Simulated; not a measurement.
# Collinear magnetic orders of CuNi3

Does CuNi3 prefer parallel or opposed moments?

Program: an electronic-structure code. Level of theory: PBEsol; plane-wave spin-polarised DFT, collinear, PAW, self-consistent single point; PAW set soft_1. Results are calculated unless marked as measured.

### Step 1. The structure

The structure is orthorhombic, space group Cmmm (No. 65). Conventional cell: a = 2.790 Å, b = 3.974 Å, c = 7.935 Å, α = 90.00°, β = 90.00°, γ = 90.00°. Nearest to Cu lie 4 Cu at 2.43 Å and 4 Ni at 2.46 Å. Nearest to Ni lie 6 Ni at 2.39 to 2.43 Å and 2 Cu at 2.46 Å. Nearest to Ni lie 8 Ni at 2.39 to 2.43 Å. Farther neighbours are not listed.

### Step 2. Run 1 (ferro +++)

The density is converged from the given moments; the state reached depends on that start.

All moments start parallel, the simplest order.

input.yaml reads:

```yaml
crystal:
  lattice:
    - [1.395212, -1.987154, 0.0]
    - [1.395212, 1.987154, 0.0]
    - [0.0, 0.0, 7.934886]
  atoms:
    - { symbol: Cu, position: [0.0, 0.0, 0.0] }
    - { symbol: Ni, position: [0.5, 0.5, 0.745314], spin: 1.0 }
    - { symbol: Ni, position: [0.0, 0.0, 0.5], spin: 1.0 }
    - { symbol: Ni, position: [0.5, 0.5, 0.254686], spin: 1.0 }
magnetization:
  spin_polarized: true
kpoints:
  mp_grid: { grid: [18, 18, 6] }
hamiltonian:
  xc: pbesol
  pseudopotentials: { kind: paw, paw: { folder: soft_1 }, xc_functional: pbe }
scf:
  occupations: { method: fermi_dirac, width: 0.1 }
  lower_state_search: "off"
checkpoint:
  write: ground.run
  compress: false
  write_wavefunctions: false
  write_every: 100000
```

Started as:

```sh
dft run input.yaml --threads 4 --pin off --max-ram 8192MiB --backend cpu --events-out ev --progress --plain --runs-dir out
```

Numbers of over 12 decimals in the logs are rounded to 6 here.

The log of the run:

```text
Engine: dft, aarch64-unknown-linux-gnu
Pseudopotentials: kind: paw
Pseudopotential: Cu, paw, valence charge 19, recommended cutoff 420 eV (normal), soft_1/Cu.paw
Pseudopotential: Ni, paw, valence charge 18, recommended cutoff 420 eV (normal), soft_1/Ni.paw
Functional definition: PBEsol
  exchange = pbesol_x
  correlation = pbesol_c
Crystal: 4 atoms, lattice volume = 43.999 Å³
Basis set: ecut = 420 eV, 833 PW (Γ)
Bands: 46, of which v1, the nominal top of the filled ones, is band 37 counted from 1 (36 counted from 0)
Symmetry: 8 space group operations
Space group: Cmmm (ITA 65), of the structure as read, at distance tolerance 3.5e-5 Å
Magnetic group: BNS 65.481 (UNI 579), of the structure as read, at distance tolerance 3.5e-5 Å
k-points: 364 of 1944
Non-local potential: Cu, projectors of the file, l = 0: 3, l = 1: 2, l = 2: 3, l = 3: 1
Non-local potential: Ni, projectors of the file, l = 0: 3, l = 1: 2, l = 2: 3, l = 3: 1
PAW form: soft (Blöchl's): semilocal exchange-correlation on the pseudo side does not see the compensation charge
PAW frozen core: Cu, regenerated for the run's functional, and the local potential with it (the file was generated under x = pbe(κ = 0.804, μ = 0.219515), c = pbe(β = 0.066725))
PAW frozen core: Ni, regenerated for the run's functional, and the local potential with it (the file was generated under x = pbe(κ = 0.804, μ = 0.219515), c = pbe(β = 0.066725))
PAW one-centre angular grid: Cu, 590 points (default); XC on 64 Gauss nodes
PAW one-centre angular grid: Ni, 590 points (default); XC on 64 Gauss nodes
Initial density: superposition of atomic densities (chi_scale 0.1, normalization cell)
Starting moments: Σ|m| = 3 μB on 3 of 4 sites
Initial wavefunctions: pseudopotential atomic-orbital guess
Functional: x = pbesol(κ = 0.804, μ = 0.123457), c = pbesol(β = 0.046)
SCF iter   1: F=—  HF=-24015.480992 eV  |F-HF|=—  |Δ(HF+E_count)|=         —  Δρ=4.84e-1 (↑4.02e-1 ↓4.84e-1)  dr2=4.21e2  dr2_m=4.74e0  M=0.302 μB ∫|m|=0.382 μB  β_m=0.30  ethr=3.10e-3  ⟨swp⟩=5.4  Hψ=107820  notcnv=0  defer=471
preconditioner: auto → Kerker (q_TF=auto, 2.969 Å⁻¹)  [metal: Δε(μ)=0.000 eV  Ē_g=10.492 eV  σ=0.100 eV  W_gap=0.00  n_scr=18 (ndim 8)  ℏωp=35.8 eV  f_vac=0.000  D(μ)=3.51/eV (n_scr^D=46)]
spin=Collinear: Kerker preconditioning applied to the charge; magnetization (m = ρ↑ − ρ↓) channel mixes plain (no charge-response kernel on spin).
SCF iter   2: F=—  HF=-24019.320510 eV  |F-HF|=—  |Δ(HF+E_count)|=    3.84e0  Δρ=2.45e-1 (↑2.35e-1 ↓2.45e-1)  dr2=5.64e1  dr2_m=3.63e-2  M=2.037 μB ∫|m|=2.124 μB  β_m=1.00  ethr=3.10e-3  ⟨swp⟩=4.1  Hψ=138417  notcnv=0  defer=1306
SCF iter   3: F=—  HF=-24004.489005 eV  |F-HF|=—  |Δ(HF+E_count)|=    1.48e1  Δρ=9.49e-2 (↑9.49e-2 ↓9.10e-2)  dr2=7.60e0  dr2_m=5.14e-2  M=1.742 μB ∫|m|=1.934 μB  β_m=0.30  ethr=3.10e-3  ⟨swp⟩=4.3  Hψ=95055  notcnv=0  defer=1389
SCF iter   4: F=—  HF=-24003.306379 eV  |F-HF|=—  |Δ(HF+E_count)|=    1.18e0  Δρ=5.42e-2 (↑2.82e-2 ↓5.42e-2)  dr2=3.19e0  dr2_m=2.22e-1  M=1.551 μB ∫|m|=1.747 μB  β_m=0.30  ethr=3.10e-3  ⟨swp⟩=2.4  Hψ=71923  notcnv=0  defer=1562
SCF iter   5: F=—  HF=-24003.377657 eV  |F-HF|=—  |Δ(HF+E_count)|=   7.13e-2  Δρ=4.15e-2 (↑1.65e-2 ↓4.15e-2)  dr2=1.21e0  dr2_m=1.44e-1  M=1.492 μB ∫|m|=1.683 μB  β_m=0.30  ethr=3.10e-3  ⟨swp⟩=2.1  Hψ=43644  notcnv=0  defer=1594
SCF iter   6: F=—  HF=-24003.409252 eV  |F-HF|=—  |Δ(HF+E_count)|=   3.16e-2  Δρ=1.13e-2 (↑8.65e-3 ↓1.13e-2)  dr2=1.86e-1  dr2_m=3.51e-2  M=1.498 μB ∫|m|=1.689 μB  β_m=1.00  ethr=1.65e-3  ⟨swp⟩=2.1  Hψ=36415  notcnv=0  defer=1593
SCF iter   7: F=—  HF=-24003.427952 eV  |F-HF|=—  |Δ(HF+E_count)|=   1.87e-2  Δρ=1.03e-2 (↑8.40e-3 ↓1.03e-2)  dr2=1.04e-1  dr2_m=1.47e-3  M=1.498 μB ∫|m|=1.696 μB  β_m=0.30  ethr=2.54e-4  ⟨swp⟩=2.1  Hψ=56133  notcnv=0  defer=1584
SCF iter   8: F=—  HF=-24003.389098 eV  |F-HF|=—  |Δ(HF+E_count)|=   3.89e-2  Δρ=2.86e-3 (↑2.73e-3 ↓2.86e-3)  dr2=1.09e-2  dr2_m=1.21e-3  M=1.465 μB ∫|m|=1.661 μB  β_m=0.30  ethr=1.43e-4  ⟨swp⟩=2.0  Hψ=49999  notcnv=0  defer=1576
Mixer restart at iter 8: flushing history
spin-set hold released at iteration 8 (site moments contracting): the magnetisation degrees of freedom join the quasi-Newton model from the next iteration; the mixer history was flushed
SCF iter   9: F=—  HF=-24003.393852 eV  |F-HF|=—  |Δ(HF+E_count)|=   4.75e-3  Δρ=6.02e-3 (↑2.94e-3 ↓6.02e-3)  dr2=1.73e-2  dr2_m=3.66e-3  M=1.451 μB ∫|m|=1.644 μB  β_m=0.65  ethr=1.49e-5  ⟨swp⟩=1.7  Hψ=36401  notcnv=0  defer=1576
[...]
SCF iter  14: F=—  HF=-24003.399036 eV  |F-HF|=—  |Δ(HF+E_count)|=   5.08e-4  Δρ=1.38e-3 (↑8.21e-4 ↓1.38e-3)  dr2=3.45e-4  dr2_m=3.89e-4  M=1.373 μB ∫|m|=1.545 μB  β_m=0.81  ethr=1.72e-6  ⟨swp⟩=2.0  Hψ=47626  notcnv=0  defer=1572
SCF iter  15: F=—  HF=-24003.399157 eV  |F-HF|=—  |Δ(HF+E_count)|=   1.21e-4  Δρ=1.39e-3 (↑4.53e-4 ↓1.39e-3)  dr2=1.45e-3  dr2_m=1.04e-4  M=1.350 μB ∫|m|=1.516 μB  β_m=0.69  ethr=4.72e-7  ⟨swp⟩=2.1  Hψ=44500  notcnv=0  defer=1572
SCF iter  16: F=—  HF=-24003.399118 eV  |F-HF|=—  |Δ(HF+E_count)|=   3.94e-5  Δρ=3.29e-4 (↑1.69e-4 ↓3.29e-4)  dr2=1.39e-4  dr2_m=6.20e-6  M=1.341 μB ∫|m|=1.506 μB  β_m=0.63  ethr=4.72e-7  ⟨swp⟩=1.7  Hψ=38474  notcnv=0  defer=1572
SCF iter  17: F=—  HF=-24003.399127 eV  |F-HF|=—  |Δ(HF+E_count)|=   9.21e-6  Δρ=1.23e-4 (↑1.05e-4 ↓1.23e-4)  dr2=2.24e-5  dr2_m=5.23e-7  M=1.339 μB ∫|m|=1.502 μB  β_m=0.68  ethr=1.90e-7  ⟨swp⟩=1.1  Hψ=32154  notcnv=0  defer=1572
SCF iter  18: F=—  HF=-24003.399147 eV  |F-HF|=—  |Δ(HF+E_count)|=   1.99e-5  Δρ=5.22e-5 (↑5.05e-5 ↓5.22e-5)  dr2=7.19e-6  dr2_m=1.48e-8  M=1.339 μB ∫|m|=1.502 μB  β_m=0.65  ethr=3.06e-8  ⟨swp⟩=1.1  Hψ=32175  notcnv=0  defer=1572
SCF iter  19: F=—  HF=-24003.399147 eV  |F-HF|=—  |Δ(HF+E_count)|=   3.07e-7  Δρ=1.14e-5 (↑1.14e-5 ↓8.09e-6)  dr2=2.51e-8  dr2_m=2.99e-8  M=1.338 μB ∫|m|=1.502 μB  β_m=0.83  ethr=1.37e-10  ⟨swp⟩=2.4  Hψ=97951  notcnv=0
SCF iter  20: F=—  HF=-24003.399147 eV  |F-HF|=—  |Δ(HF+E_count)|=   8.77e-8  Δρ=2.70e-5 (↑1.97e-5 ↓2.70e-5)  dr2=6.12e-7  dr2_m=3.82e-8  M=1.338 μB ∫|m|=1.502 μB  β_m=0.71  ethr=3.44e-11  ⟨swp⟩=3.1  Hψ=89373  notcnv=0  recentre
SCF iter  21: F=—  HF=-24003.399147 eV  |F-HF|=—  |Δ(HF+E_count)|=   3.04e-8  Δρ=1.95e-5 (↑9.46e-6 ↓1.95e-5)  dr2=4.27e-7  dr2_m=2.07e-8  M=1.338 μB ∫|m|=1.501 μB  β_m=0.62  ethr=3.44e-11  ⟨swp⟩=2.0  Hψ=59527  notcnv=0  defer=1573
SCF iter  22: F=—  HF=-24003.399147 eV  |F-HF|=—  |Δ(HF+E_count)|=   7.22e-9  Δρ=1.95e-5 (↑8.09e-6 ↓1.95e-5)  dr2=2.69e-7  dr2_m=1.96e-8  M=1.338 μB ∫|m|=1.501 μB  β_m=0.47  ethr=3.44e-11  ⟨swp⟩=2.0  Hψ=58646  notcnv=0  defer=1573
SCF iter  23: F=-24003.399147 eV  HF=-24003.399147 eV  |F-HF|=4.20e-9  |Δ(HF+E_count)|=   1.58e-8  Δρ=3.34e-6 (↑7.62e-7 ↓3.34e-6)  dr2=5.00e-9  dr2_m=1.53e-9  M=1.338 μB ∫|m|=1.501 μB  ethr=3.44e-11  ⟨swp⟩=1.1  Hψ=87478  notcnv=0
SCF 1 converged in 23 iterations: F = -24003.399147 eV  dr2 = 5.00e-9
  greatest PAW one-centre occupation: 1.001 electrons in one spin orbital (limit 2), on the Ni atom at site 3 (counted from 0), in its partial waves of l = 1
SCF converged after 23 iterations
Magnetization: 1.3378 μB (37.1689 up, 35.8311 down)
Absolute magnetization: 1.5028 μB (∫|ρ↑−ρ↓|, with the PAW one-centre terms)
Spin contamination: 0.0191 ħ² per cell (⟨S²⟩ above its minimum at these occupations)
Per-site moments (μB) at R_I (Å): [(0.015340, 1.001568), (0.427683, 0.987903), (0.538067, 0.987903), (0.427683, 0.987903)]
Free energy (F): -24003.399147 eV
Harris-Foulkes:  -24003.399147 eV  (|F-HF|=4.20e-9)
Internal energy: -24003.208126 eV  (E = F + TS)
E sigma→0 (E₀):  -24003.303636 eV
Entropy (-TS):   -0.191021 eV (-47.755 meV/atom)
Fermi energy:    17.399499 eV
--- Per-component energies (eV) ---
  E_band       = -1221.326989
  E_kinetic    = 1281.931958
  E_local      = -12649.613965  (includes V_loc(G=0)·N_el)
  E_nonlocal   = 546.116312
  E_hartree    = 6326.999453
  E_xc         = -405.014159
  E_vxc        = -524.904404  (∫ρ·V_xc dr)
  E_paw        = -6643.981495  (= ΣΔE_a)
  E_vpaw       = -2528.859736  (= ΣTr[D̂ρ^β])
  E_aug_tail   = 0.003740  (compensation charges beyond the density's cutoff)
  E_ewald      = -12460.448040
  E_core_change = 0.798070  (= ΣΔE_core)
  E_smearing   = -0.191021  (= −TS)
  E_closure    = -0.000000  (closes the sum)
  Σ components = -24003.399147   (vs F -24003.399147, Δ=0.00e0)
```

Wall time 47 s (4 threads of Arm Neoverse V1, shared host); peak memory 1.1 GiB.

Reading the cycles: dr2 is the Hartree energy of the density residual (eV), the measure of convergence; HF is the Harris–Foulkes estimate of the energy, which meets the free energy F at convergence.

Site moment by atom:

```csv
atom,site moment (μB)
Cu1,0.015
Ni2,0.428
Ni3,0.538
Ni4,0.428
```

The run ends ferromagnetic, with moments up to 0.538 μB.

### Step 3. Order 2, typed as ferri +−+

Now an order with opposed moments, at the same cutoff and smearing.

input.yaml: that of step 2 with these lines changed.

```diff
@@ -8,3 +8,3 @@
     - { symbol: Ni, position: [0.5, 0.5, 0.745314], spin: 1.0 }
-    - { symbol: Ni, position: [0.0, 0.0, 0.5], spin: 1.0 }
+    - { symbol: Ni, position: [0.0, 0.0, 0.5], spin: -1.0 }
     - { symbol: Ni, position: [0.5, 0.5, 0.254686], spin: 1.0 }
```

The log of the run:

```text
[...]
Crystal: 4 atoms, lattice volume = 43.999 Å³
Basis set: ecut = 420 eV, 833 PW (Γ)
Bands: 46, of which v1, the nominal top of the filled ones, is band 37 counted from 1 (36 counted from 0)
[... 1 set-up line as in the run before ...]
[...]
k-points: 364 of 1944
[...]
Starting moments: Σ|m| = 3 μB on 3 of 4 sites
[...]
SCF iter   1: F=—  HF=-24015.507827 eV  |F-HF|=—  |Δ(HF+E_count)|=         —  Δρ=4.60e-1 (↑4.29e-1 ↓4.60e-1)  dr2=4.21e2  dr2_m=4.55e0  M=0.156 μB ∫|m|=0.423 μB  β_m=0.30  ethr=3.10e-3  ⟨swp⟩=5.3  Hψ=108197  notcnv=0  defer=499
[...]
SCF iter  29: F=-24003.399147 eV  HF=-24003.399147 eV  |F-HF|=4.00e-10  |Δ(HF+E_count)|=   1.98e-9  Δρ=6.15e-7 (↑6.15e-7 ↓6.14e-7)  dr2=5.07e-10  dr2_m=3.00e-11  M=1.338 μB ∫|m|=1.501 μB  ethr=2.34e-11  ⟨swp⟩=1.2  Hψ=81416  notcnv=0
SCF 1 converged in 29 iterations: F = -24003.399147 eV  dr2 = 5.07e-10
[...]
SCF converged after 29 iterations
an eigenvalue changed by more than its tolerance at an iteration that met the thresholds in force, so the SCF went on 1 time: the last check found none over its tolerance
Magnetization: 1.3378 μB (37.1689 up, 35.8311 down)
Absolute magnetization: 1.5029 μB (∫|ρ↑−ρ↓|, with the PAW one-centre terms)
[...]
Per-site moments (μB) at R_I (Å): [(0.015339, 1.001568), (0.427694, 0.987903), (0.538059, 0.987903), (0.427694, 0.987903)]
Free energy (F): -24003.399147 eV
[...]
Internal energy: -24003.208125 eV  (E = F + TS)
E sigma→0 (E₀):  -24003.303636 eV
Entropy (-TS):   -0.191022 eV (-47.755 meV/atom)
Fermi energy:    17.399510 eV
[...]
```

It took 57 s on 4 threads; peak memory 1.1 GiB.

Site moment by atom:

```csv
atom,site moment (μB)
Cu1,0.015
Ni2,0.428
Ni3,0.538
Ni4,0.428
```

The run ends ferromagnetic, with moments up to 0.538 μB; some typed moments turned over.

### Step 4. Run 3 (antiferro q=(0,0,1/2) +−−++−)

Wavevectors q are in fractions of the reciprocal vectors of the first cell as typed.

This order needs a doubled cell of 8 atoms.

input.yaml, the sections that differ from step 3:

```yaml
crystal:
  lattice:
    - [1.395212, -1.987154, 0.0]
    - [1.395212, 1.987154, 0.0]
    - [0.0, 0.0, 15.869772]
  atoms:
    - { symbol: Cu, position: [0.0, 0.0, 0.0] }
    - { symbol: Cu, position: [0.0, 0.0, 0.5] }
    - { symbol: Ni, position: [0.5, 0.5, 0.372657], spin: 1.0 }
    - { symbol: Ni, position: [0.5, 0.5, 0.872657], spin: -1.0 }
    - { symbol: Ni, position: [0.0, 0.0, 0.25], spin: -1.0 }
    - { symbol: Ni, position: [0.0, 0.0, 0.75], spin: 1.0 }
    - { symbol: Ni, position: [0.5, 0.5, 0.127343], spin: 1.0 }
    - { symbol: Ni, position: [0.5, 0.5, 0.627343], spin: -1.0 }
kpoints:
  mp_grid: { grid: [18, 18, 3] }
# magnetization, hamiltonian, scf, checkpoint: as in step 3
```

The log of the run:

```text
[...]
Crystal: 8 atoms, lattice volume = 87.998 Å³
Basis set: ecut = 420 eV, 1679 PW (Γ)
Bands: 92, of which v1, the nominal top of the filled ones, is band 73 counted from 1 (72 counted from 0)
[... 1 set-up line as in the run before ...]
[...]
k-points: 182 of 972
[...]
Starting moments: Σ|m| = 6 μB on 6 of 8 sites
[...]
Per-site moments (μB) at R_I (Å): [(1.751453924928281e-16, 1.001568), (-5.193435209017337e-17, 1.001568), (0.413792, 0.987903), (-0.413792, 0.987903), (0.532565, 0.987903), (-0.532565, 0.987903), (0.413792, 0.987903), (-0.413792, 0.987903)]
Free energy (F): -48006.795065 eV
[...]
Internal energy: -48006.408705 eV  (E = F + TS)
E sigma→0 (E₀):  -48006.601885 eV
Entropy (-TS):   -0.386360 eV (-48.295 meV/atom)
Fermi energy:    17.396889 eV
[...]
[key lines of the parts left out:]
SCF converged after 30 iterations
Magnetization: 0.0000 μB (73.0000 up, 73.0000 down)
```

The job ended after 62 s (4 threads; peak memory 1.7 GiB; 4.1 min of CPU time).

Site moment by atom:

```csv
atom,site moment (μB)
Cu1,0.000
Cu2,0.000
Ni3,0.414
Ni4,-0.414
Ni5,0.533
Ni6,-0.533
Ni7,0.414
Ni8,-0.414
```

The run ends antiferromagnetic, with moments up to 0.533 μB; some typed moments turned over, 0.404 meV an atom above the first run in free energy.

### Step 5. Run 4 (antiferro q=(0,0,1/2) +−+−−+)

A self-consistent run from these starting moments shows which magnetic state they lead to.

The cell is doubled to 8 atoms to hold this order.

input.yaml, the sections that differ from step 4:

```yaml
crystal:
  lattice:
    - [1.395212, -1.987154, 0.0]
    - [1.395212, 1.987154, 0.0]
    - [0.0, 0.0, 15.869772]
  atoms:
    - { symbol: Cu, position: [0.0, 0.0, 0.0] }
    - { symbol: Cu, position: [0.0, 0.0, 0.5] }
    - { symbol: Ni, position: [0.5, 0.5, 0.372657], spin: 1.0 }
    - { symbol: Ni, position: [0.5, 0.5, 0.872657], spin: -1.0 }
    - { symbol: Ni, position: [0.0, 0.0, 0.25], spin: 1.0 }
    - { symbol: Ni, position: [0.0, 0.0, 0.75], spin: -1.0 }
    - { symbol: Ni, position: [0.5, 0.5, 0.127343], spin: -1.0 }
    - { symbol: Ni, position: [0.5, 0.5, 0.627343], spin: 1.0 }
# magnetization, kpoints, hamiltonian, scf, checkpoint: as in step 4
```

The log of the run:

```text
[...]
Crystal: 8 atoms, lattice volume = 87.998 Å³
Basis set: ecut = 420 eV, 1679 PW (Γ)
Bands: 92, of which v1, the nominal top of the filled ones, is band 73 counted from 1 (72 counted from 0)
Symmetry: 4 space group operations
[...]
k-points: 182 of 972 (time reversal used)
[...]
Starting moments: Σ|m| = 6 μB on 6 of 8 sites
[...]
Per-site moments (μB) at R_I (Å): [(-6.30470415808889e-7, 1.001568), (6.304704159320975e-7, 1.001568), (0.413778, 0.987903), (-0.413778, 0.987903), (0.532558, 0.987903), (-0.532558, 0.987903), (0.413784, 0.987903), (-0.413784, 0.987903)]
Free energy (F): -48006.795065 eV
[...]
Internal energy: -48006.408702 eV  (E = F + TS)
E sigma→0 (E₀):  -48006.601884 eV
Entropy (-TS):   -0.386362 eV (-48.295 meV/atom)
Fermi energy:    17.396894 eV
[...]
[key lines of the parts left out:]
SCF converged after 34 iterations
Magnetization: 0.0000 μB (73.0000 up, 73.0000 down)
```

The job ended after 2.2 min (4 threads; peak memory 1.7 GiB).

The run ends antiferromagnetic, with moments up to 0.533 μB; some typed moments turned over, 0.404 meV an atom above the first run in free energy.

### Step 6. Run 5 (antiferro q=(0,0,1/2) +−+−+−)

The cell is doubled to 8 atoms to hold this order.

input.yaml: that of step 5 with these lines changed.

```diff
@@ -12,4 +12,4 @@
     - { symbol: Ni, position: [0.0, 0.0, 0.75], spin: -1.0 }
-    - { symbol: Ni, position: [0.5, 0.5, 0.127343], spin: -1.0 }
-    - { symbol: Ni, position: [0.5, 0.5, 0.627343], spin: 1.0 }
+    - { symbol: Ni, position: [0.5, 0.5, 0.127343], spin: 1.0 }
+    - { symbol: Ni, position: [0.5, 0.5, 0.627343], spin: -1.0 }
 magnetization:
```

The log of the run:

```text
[...]
Crystal: 8 atoms, lattice volume = 87.998 Å³
Basis set: ecut = 420 eV, 1679 PW (Γ)
Bands: 92, of which v1, the nominal top of the filled ones, is band 73 counted from 1 (72 counted from 0)
[... 1 set-up line as in the run before ...]
[...]
k-points: 182 of 972
[...]
Starting moments: Σ|m| = 6 μB on 6 of 8 sites
[...]
Per-site moments (μB) at R_I (Å): [(2.0486004307216033e-16, 1.001568), (-8.165112894562253e-17, 1.001568), (0.413782, 0.987903), (-0.413782, 0.987903), (0.532557, 0.987903), (-0.532557, 0.987903), (0.413782, 0.987903), (-0.413782, 0.987903)]
Free energy (F): -48006.795065 eV
[...]
Internal energy: -48006.408705 eV  (E = F + TS)
E sigma→0 (E₀):  -48006.601885 eV
Entropy (-TS):   -0.386360 eV (-48.295 meV/atom)
Fermi energy:    17.396879 eV
[...]
[key lines of the parts left out:]
SCF converged after 23 iterations
Magnetization: 0.0000 μB (73.0000 up, 73.0000 down)
```

Elapsed: 47 s, on 4 threads; peak memory 1.7 GiB.

The run ends antiferromagnetic, with moments up to 0.533 μB, 0.404 meV an atom above the first run in free energy.

### Step 7. Energies of the orders

Lowest of the starts tried; no proof of the ground state; «order kept» is no where a typed moment turned over or fell under 0.15 μB. Ranking, by row:

```
                 typed order        final state  order kept  energy over the lowest (meV an atom)  energy (meV a magnetic atom)  largest moment (μB)  net moment (μB a cell)  atoms
                   ferri +-+      ferromagnetic          no                                     0                             0                0.538                   1.338      4
                   ferro +++      ferromagnetic         yes                                     0                             0                0.538                   1.338      4
antiferro q=(0,0,1/2) +-+--+  antiferromagnetic          no                                 0.404                         0.538                0.533                       0      8
antiferro q=(0,0,1/2) +--++-  antiferromagnetic          no                                 0.404                         0.538                0.533                       0      8
antiferro q=(0,0,1/2) +-+-+-  antiferromagnetic         yes                                 0.404                         0.538                0.533                       0      8
```

### Step 8. Results

- lowest state found: ferromagnetic (typed ferri +−+)
- largest site moment in that state: 0.538 μB
- net moment a cell in that state: 1.34 μB
- next state: antiferromagnetic, 0.538 meV a magnetic atom higher

In words: Of the runs that finished, the ferromagnetic state from the start «ferri +−+» lies lowest, with moments up to 0.538 μB, 0.54 meV a magnetic atom below the next, an antiferromagnetic state. The two lowest states lie so close that the mesh, the functional or spin–orbit coupling could swap them. 3 of 5 starts lost or turned typed moments, so their energies belong to the state reached, not the one typed. The moments on Ni change by no more than 4 % between the orders, so they keep their size. These are free energies at a smearing of 0.1 eV; extrapolated to zero width the step to the next state is 0.898 meV a magnetic atom.

What this leaves open: Only free energies at a smearing of 0.1 eV are compared; with states at the Fermi level the differences shift at zero width. Only 2 distinct end states were reached, which is no proof of the ground state: further patterns and wavevectors are not in the ranking. The cell is a computed entry of a database, at its computed volume; whether it is the phase that this substance takes at low temperature was not checked, so the results belong to this structure alone. The program's own search for lower states was off in the run that this rests on.

[Logs and program files are shortened in this print: banners, set-up blocks, solver, clock and traceback lines can be left out without a mark of their own.]

[Logs are printed without paths, hosts, clocks, repeated set-up lines and the standing remarks that a program may print on its own settings, such as how far it seeks lower states.]

[Hosts, paths, dates, database ids (printed as entryN), source tags and the programs' standing remarks are cut or masked in the printed files.]

[Where a cell is said to come from a database of computed structures, the database is the Materials Project.]
